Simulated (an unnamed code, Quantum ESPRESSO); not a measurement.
# CsI (Pm-3m): phonons by linear response, part 3 of 4

Wanted: phonon bands, density of states and zone-centre response of CsI (Pm-3m).

Quantum ESPRESSO 7.5; DFT PBEsol, scalar-relativistic, plane waves, PseudoDojo norm-conserving pseudopotentials.

So far, highest frequency (cm⁻¹): step 7 (interpolated phonon bands) 87. The relaxed cell has a = 4.508 Å (conventional setting).

## Step 8: Density of states

Sums over the zone need many more wavevectors than were solved, so the interpolation is sampled on a dense mesh.

Input file matdyn.in:

```
 &input
    asr='simple',
    flfrc='x.fc',
    dos=.true.,
    fldos='x.dos',
    nk1=10,
    nk2=10,
    nk3=10,
    deltaE=0.3,
 /
```

On the command line:

```bash
$ matdyn.x -in matdyn.in > matdyn.out
```

Numbers of over 12 decimals in the logs are rounded to 6 here.

The program printed:

```text
[banner, memory and clock lines left out]
Program MATDYN v.7.5

 mass for atomic type   1 not given; uses mass from file x.fc
 mass for atomic type   2 not given; uses mass from file x.fc
```

This step gave:

```
share of modes beyond 3i cm⁻¹ on the dense interpolated mesh : 0
zero-point energy per atom                                   : 9.14 meV
heat capacity at 300 K                                       : 24.82 J/(mol atoms K)
vibrational entropy at 300 K                                 : 62.13 J/(mol atoms K)
```

The phonon density of states has structure finer than the step of the table below, so its rows give means over 2.5 cm⁻¹, whole bins alone (the curve runs from 0 to 87.3 cm⁻¹). Peaks (cm⁻¹: height): total 46.80: 0.255, 61.80: 0.215, 64.80: 0.221; Cs 36.60: 0.122, 42.90: 0.0950, 46.80: 0.118, 58.20: 0.0706, 61.80: 0.0851; I 46.80: 0.136, 61.80: 0.130, 64.80: 0.144.

Tetrahedra. Table of phonon density of states by wavenumber; means over each step; values in 1/cm⁻¹/cell:

| wavenumber (cm⁻¹) | total | Cs | I |
| --- | --- | --- | --- |
| 2.5 | 1.4e-4 | 7.1e-5 | 6.7e-5 |
| 5.0 | 5.2e-4 | 2.7e-4 | 2.5e-4 |
| 7.5 | 0.00116 | 6.0e-4 | 5.6e-4 |
| 10.0 | 0.00302 | 0.00156 | 0.00146 |
| 12.5 | 0.00568 | 0.00295 | 0.00273 |
| 15.0 | 0.00837 | 0.00438 | 0.00399 |
| 17.5 | 0.0126 | 0.00666 | 0.00595 |
| 20.0 | 0.0179 | 0.00956 | 0.00834 |
| 22.5 | 0.0244 | 0.0132 | 0.0112 |
| 25.0 | 0.0319 | 0.0176 | 0.0143 |
| 27.5 | 0.0430 | 0.0243 | 0.0187 |
| 30.0 | 0.0565 | 0.0331 | 0.0234 |
| 32.5 | 0.0748 | 0.0460 | 0.0288 |
| 35.0 | 0.123 | 0.0869 | 0.0364 |
| 37.5 | 0.146 | 0.109 | 0.0370 |
| 40.0 | 0.140 | 0.0851 | 0.0550 |
| 42.5 | 0.156 | 0.0885 | 0.0671 |
| 45.0 | 0.180 | 0.0816 | 0.0979 |
| 47.5 | 0.206 | 0.0942 | 0.112 |
| 50.0 | 0.144 | 0.0653 | 0.0791 |
| 52.5 | 0.134 | 0.0608 | 0.0733 |
| 55.0 | 0.0911 | 0.0389 | 0.0522 |
| 57.5 | 0.101 | 0.0417 | 0.0593 |
| 60.0 | 0.163 | 0.0622 | 0.100 |
| 62.5 | 0.195 | 0.0782 | 0.117 |
| 65.0 | 0.176 | 0.0658 | 0.111 |
| 67.5 | 0.0474 | 0.0229 | 0.0245 |
| 70.0 | 0.0324 | 0.0165 | 0.0159 |
| 72.5 | 0.0245 | 0.0121 | 0.0124 |
| 75.0 | 0.0198 | 0.00965 | 0.0102 |
| 77.5 | 0.0159 | 0.00776 | 0.00815 |
| 80.0 | 0.0130 | 0.00636 | 0.00667 |
| 82.5 | 0.00932 | 0.00455 | 0.00477 |
| 85.0 | 0.00462 | 0.00226 | 0.00236 |

Harmonic thermodynamic functions per atom, summed over the density of states scaled to three modes an atom; melting is ignored. Thermodynamic functions:

| T (K) | F_vib (meV/atom) | S (J/mol-atom/K) | C_V (J/mol-atom/K) |
| --- | --- | --- | --- |
| 0 | 9.14 | 0 | 0 |
| 50 | 5.05 | 19.47 | 21.02 |
| 100 | -9.5 | 35.21 | 23.86 |
| 200 | -55.7 | 52.09 | 24.67 |
| 300 | -115.2 | 62.13 | 24.82 |
| 400 | -183.5 | 69.28 | 24.87 |
| 500 | -258.3 | 74.83 | 24.9 |
| 600 | -338.3 | 79.37 | 24.91 |
| 700 | -422.6 | 83.22 | 24.92 |
| 800 | -510.6 | 86.54 | 24.93 |
| 900 | -601.9 | 89.48 | 24.93 |
| 1000 | -696 | 92.11 | 24.93 |

At 300 K the heat capacity has reached 100 % of the Dulong-Petit value.

## Step 9: Modes with the sum rule

A rigid shift of the crystal must cost nothing, but grids and finite bases break this; the acoustic sum rule is imposed before the matrix is diagonalised again. With Born charges the intensities follow, and the static dielectric tensor.

Input file dynmat.in:

```
 &input
    fildyn='x.dyn1',
    asr='simple',
    fileig='dynmat.eig',
    lperm=.true.,
 /
```

On the command line:

```bash
$ dynmat.x -in dynmat.in > dynmat.out
```

The program printed:

```text
[banner, memory and clock lines left out]
Program DYNMAT v.7.5

     Reading Dynamical Matrix from file x.dyn1
     ...Force constants read
     ...epsilon and Z* read
     A direction for q was not specified:TO-LO splitting will be absent

     Polarizability (A^3 units)
     multiply by 0.536700 for Clausius-Mossotti correction
        18.878501    0.000000    0.000000
         0.000000   18.878501    0.000000
         0.000000    0.000000   18.878501

     IR activities are in (D/A)^2/amu units

# mode   [cm-1]    [THz]      IR
    1     -0.00   -0.0000    0.0000
    2     -0.00   -0.0000    0.0000
    3      0.00    0.0000    0.0000
    4     57.83    1.7338    0.6514
    5     57.83    1.7338    0.6514
    6     57.83    1.7338    0.6514

Electronic dielectric permittivity tensor (relative, adimensional)
         3.589717    0.000000    0.000000
         0.000000    3.589717    0.000000
         0.000000    0.000000    3.589717

 ... with zone-center polar mode contributions
         8.124111   -0.000000    0.000000
        -0.000000    8.124111    0.000000
         0.000000    0.000000    8.124111
```

Read from the output:

- highest optical zone-centre mode (no LO-TO term): 57.83 cm⁻¹
- lowest optical zone-centre mode: 57.83 cm⁻¹
- mean static dielectric constant: 8.124

Unit eigenvectors of the mass-weighted matrix after the sum rule; no LO-TO term. Modes at Γ, with each element's share of the kinetic energy:

| mode | frequency (cm⁻¹) | symmetry | Cs % | I % |
| --- | --- | --- | --- | --- |
| 1 | 0.0 | acoustic | 51 | 49 |
| 2 | 0.0 | acoustic | 51 | 49 |
| 3 | 0.0 | acoustic | 51 | 49 |
| 4 | 57.8 | T1u | 49 | 51 |
| 5 | 57.8 | T1u | 49 | 51 |
| 6 | 57.8 | T1u | 49 | 51 |

Displacements in mode 5 (57.8 cm⁻¹), the largest set to 1:
```
Cs1  0.00  0.00 -0.95
I2   0.00  0.00  1.00
```

Degenerate modes summed, no LO-TO term. Lines of the infrared spectrum (strongest = 100):

| position (cm⁻¹) | lines merged | label | IR intensity, relative |
| --- | --- | --- | --- |
| 58 | 3 | T1u | 100 |

Static dielectric tensor (ions relaxed, fixed cell):

```
8.12 0.00 0.00
0.00 8.12 0.00
0.00 0.00 8.12
```

The rule moves no optical mode by more than 0.1 cm⁻¹.

## Step 10: Sum rules set otherwise: a sum rule for molecules or wires on a crystal

This rule also removes rotations, which suits molecules and not a crystal; it is tried to see the harm.

Input file dynmat.in:

```
 &input
    fildyn='x.dyn1',
    asr='zero-dim',
    fileig='dynmat.eig',
    lperm=.true.,
 /
```

On the command line:

```bash
$ dynmat.x -in dynmat.in > dynmat.out
```

The program printed:

```text
[banner, memory and clock lines left out]
Program DYNMAT v.7.5

     Reading Dynamical Matrix from file x.dyn1
     ...Force constants read
     ...epsilon and Z* read
     Acoustic Sum Rule: || Z*(ASR) - Z*(orig)|| =    2.708747E+00
     Acoustic Sum Rule: ||dyn(ASR) - dyn(orig)||=    4.644203E-02
     A direction for q was not specified:TO-LO splitting will be absent

     Polarizability (A^3 units)
     multiply by 0.536700 for Clausius-Mossotti correction
        18.878501    0.000000    0.000000
         0.000000   18.878501    0.000000
         0.000000    0.000000   18.878501

     IR activities are in (D/A)^2/amu units

# mode   [cm-1]    [THz]      IR
    1     -0.00   -0.0000    0.0000
    2     -0.00   -0.0000    0.0000
    3      0.00    0.0000    0.0000
    4      0.00    0.0000    0.0000
    5      0.00    0.0000    0.0000
    6     57.81    1.7330    0.6514

Electronic dielectric permittivity tensor (relative, adimensional)
         3.589717    0.000000    0.000000
         0.000000    3.589717    0.000000
         0.000000    0.000000    3.589717

 ... with zone-center polar mode contributions
         5.102558    1.512841    1.512841
         1.512841    5.102558    1.512841
         1.512841    1.512841    5.102558
```

The program raised no error, yet the settings are not those of a careful run.

The fault: a sum rule for molecules or wires on a crystal; 2 optical modes are projected out to zero frequency, as if they were rotations, and the static dielectric tensor is spoilt.

For a crystal the rule has to be 'simple' or 'crystal'.

Zone-centre frequencies as printed; negative means imaginary. Modes:

| mode | frequency (cm⁻¹) |
| --- | --- |
| 1 | 0 |
| 2 | 0 |
| 3 | 0 |
| 4 | 0 |
| 5 | 0 |
| 6 | 57.81 |

## Step 11: The LO-TO splitting (1 0 0)

A longitudinal polar mode sets up a macroscopic field that stiffens it; the term hangs on the direction from which q goes to zero.

Input file dynmat.in:

```
 &input
    fildyn='x.dyn1',
    asr='simple',
    fileig='dynmat.eig',
    q(1)=1.0,
    q(2)=0.0,
    q(3)=0.0,
 /
```

On the command line:

```bash
$ dynmat.x -in dynmat.in > dynmat.out
```

The program printed:

```text
[banner, memory and clock lines left out]
Program DYNMAT v.7.5

     Reading Dynamical Matrix from file x.dyn1
     ...Force constants read
     ...epsilon and Z* read

     Polarizability (A^3 units)
     multiply by 0.536700 for Clausius-Mossotti correction
        18.878501    0.000000    0.000000
         0.000000   18.878501    0.000000
         0.000000    0.000000   18.878501

     IR activities are in (D/A)^2/amu units

# mode   [cm-1]    [THz]      IR
    1     -0.00   -0.0000    0.0000
    2      0.00    0.0000    0.0000
    3      0.00    0.0000    0.0000
    4     57.83    1.7338    0.6514
    5     57.83    1.7338    0.6514
    6     87.01    2.6084    0.6514
```

Numbers from this step:

* highest mode moved by the LO-TO term: 87.01 cm⁻¹

Zone-centre frequencies as printed; negative means imaginary. Modes:

| mode | frequency (cm⁻¹) |
| --- | --- |
| 1 | 0 |
| 2 | 0 |
| 3 | 0 |
| 4 | 57.83 |
| 5 | 57.83 |
| 6 | 87.01 |

The field moves one mode, from 58 to 87 cm⁻¹; the others stay.

## Step 12: The dispersion under another sum rule (asr crystal)

The sum rule corrects the force constants themselves, so it can shift branches at any wavevector, low ones most.

Input file matdyn.in:

```
 &input
    asr='crystal',
    flfrc='x.fc',
    flfrq='x.freq',
    flvec='x.modes',
    q_in_band_form=.true.,
    q_in_cryst_coord=.true.,
 /
8
  0.0000000   0.0000000   0.0000000   8  ! GAMMA
  0.0000000   0.5000000   0.0000000   8  ! X
  0.5000000   0.5000000   0.0000000   8  ! M
  0.0000000   0.0000000   0.0000000   8  ! GAMMA
  0.5000000   0.5000000   0.5000000   8  ! R
  0.0000000   0.5000000   0.0000000   1  ! X
  0.5000000   0.5000000   0.5000000   8  ! R
  0.5000000   0.5000000   0.0000000   1  ! M
```

On the command line:

```bash
$ matdyn.x -in matdyn.in > matdyn.out
```

The program printed:

```text
[banner, memory and clock lines left out]
Program MATDYN v.7.5

 mass for atomic type   1 not given; uses mass from file x.fc
 mass for atomic type   2 not given; uses mass from file x.fc
 Norm of the difference between old and new effective charges:    2.792e-17

 Norm of the difference between old and new force-constants:   2.41878e-05
```

At the labelled points the branches move by no more than 0.2 cm⁻¹.

[end of part 3 of 4]

[Host names and launcher messages were left out of these logs when they were recorded.]

[Logs are printed without paths, hosts, clocks, repeated set-up lines and the standing remarks that a program may print on its own settings, such as how far it seeks lower states.]

[Hosts, paths, dates, database ids (printed as entryN), source tags and the programs' standing remarks are cut or masked in the printed files.]
